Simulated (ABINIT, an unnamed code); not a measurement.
# Re (Rhenium): heat capacity C_V against temperature, fitted and tested on a withheld row

System: Re (Rhenium), 2 Re in the cell, space group P6_3/mmc. Cell as run: a = 2.774, b = 2.774, c = 4.488 Å, angles 90.0, 90.0, 120.0°, 2 atoms.

Method: DFT PBE, scalar-relativistic, plane waves, PseudoDojo norm-conserving pseudopotentials (ABINIT 10.8.3). Settings shared by all rows: cutoff 30 Ha, 12×12×6 k-mesh, nonlocal form Legendre, Gaussian occupations, smearing width 0.01 Ha, 3×3×2 q-mesh, DOS mesh 19×19×10. The base run prints -0.33 GPa, mostly the error of a finite basis; the relaxation, with a smoothed and higher cutoff, had brought the cell to rest. These are harmonic frequencies at zero temperature: anharmonic shifts and linewidths and thermal expansion are left out. Spin-orbit coupling is left out, which can matter for the heavy elements here. Electron-phonon sums were run after this but are left out, since no second program bore their λ out within 30 %; a λ that a log prints is not taken as a result. The q mesh stands for a supercell only 8.3 Å across, so branches between the solved wavevectors are rough. The cutoff lies under the value recommended for these files.

Harmonic thermodynamic functions per atom, summed over the density of states scaled to three modes an atom; melting is ignored.

The table, with one value held back:

| temperature (K) | heat capacity C_V (J/mol-atom/K) |
| --- | --- |
| 0 | 0.00 |
| 50 | 8.96 |
| 100 | 18.40 |
| 200 | 23.02 |
| 300 | 24.06 |
| 400 | ? |
| 500 | 24.62 |
| 600 | 24.72 |
| 700 | 24.78 |
| 800 | 24.82 |
| 900 | 24.84 |
| 1000 | 24.86 |

What heat capacity C_V should the row at temperature = 400 K hold? Fit a suitable law to the other rows.

**Law.** At high temperature the harmonic heat capacity approaches 3R as C_V = 3R (1 − Θ²/20T² + b/T⁴), a parabola in 1/T², with Θ the second-moment Debye temperature. Only rows above 0.85 × 3R are used. In symbols, C_V = c0 + c1 w + c2 w², w = 10⁴/T², with heat capacity C_V in J/mol-atom/K.

**Fit.** Least squares on 8 rows gives c0 = 24.9436, c1 = -8.1475 and c2 = 1.8113.

```
temperature (K)         w  computed     fit  computed − fit
            200      0.25     23.02  23.020           0.000
            300   0.11111     24.06  24.061          -0.001
            500      0.04     24.62  24.621          -0.001
            600  0.027778     24.72  24.719           0.001
            700  0.020408     24.78  24.778           0.002
            800  0.015625     24.82  24.817           0.003
            900  0.012346     24.84  24.843          -0.003
           1000      0.01     24.86  24.862          -0.002
```

The intercept, 24.94, stands against 3R = 24.94 J/(mol K). From the linear term, Θ = √(−20 × 10⁴ c1 / c0) = 256 K.

**Prediction.** At temperature = 400 K, w = 0.0625, so the law predicts 24.441 J/mol-atom/K. The computed value is 24.44 J/mol-atom/K, within one unit of its last digit of the prediction. The row lies between fitted rows, so this is an interpolation. The miss is of the size of the rounding of the printed values.

Measured cost of this study's runs, whether or not they are used above (ABINIT, PBE, Re, 2 atoms, k-mesh 12×12×6, cutoff 30 Ha), on shared hosts:

| run | q-mesh | hardware | wall time |
| --- | --- | --- | --- |
| single point | – | 16 MPI ranks of Arm Neoverse V1 | 10 s |
| phonons by linear response | 3×3×2 | 16 MPI ranks of Arm Neoverse V1 | 15 min |
| phonon density of states | 3×3×2 | 1 thread of Arm Neoverse V1 | 0.63 s |

Each time is that of one step. Some steps read the files of earlier runs, which need not all be listed here.

[Host names and launcher messages were left out of these logs when they were recorded.]

[Logs are printed without paths, hosts, clocks, repeated set-up lines and the standing remarks that a program may print on its own settings, such as how far it seeks lower states.]

[Hosts, paths, dates, database ids (printed as entryN), source tags and the programs' standing remarks are cut or masked in the printed files.]
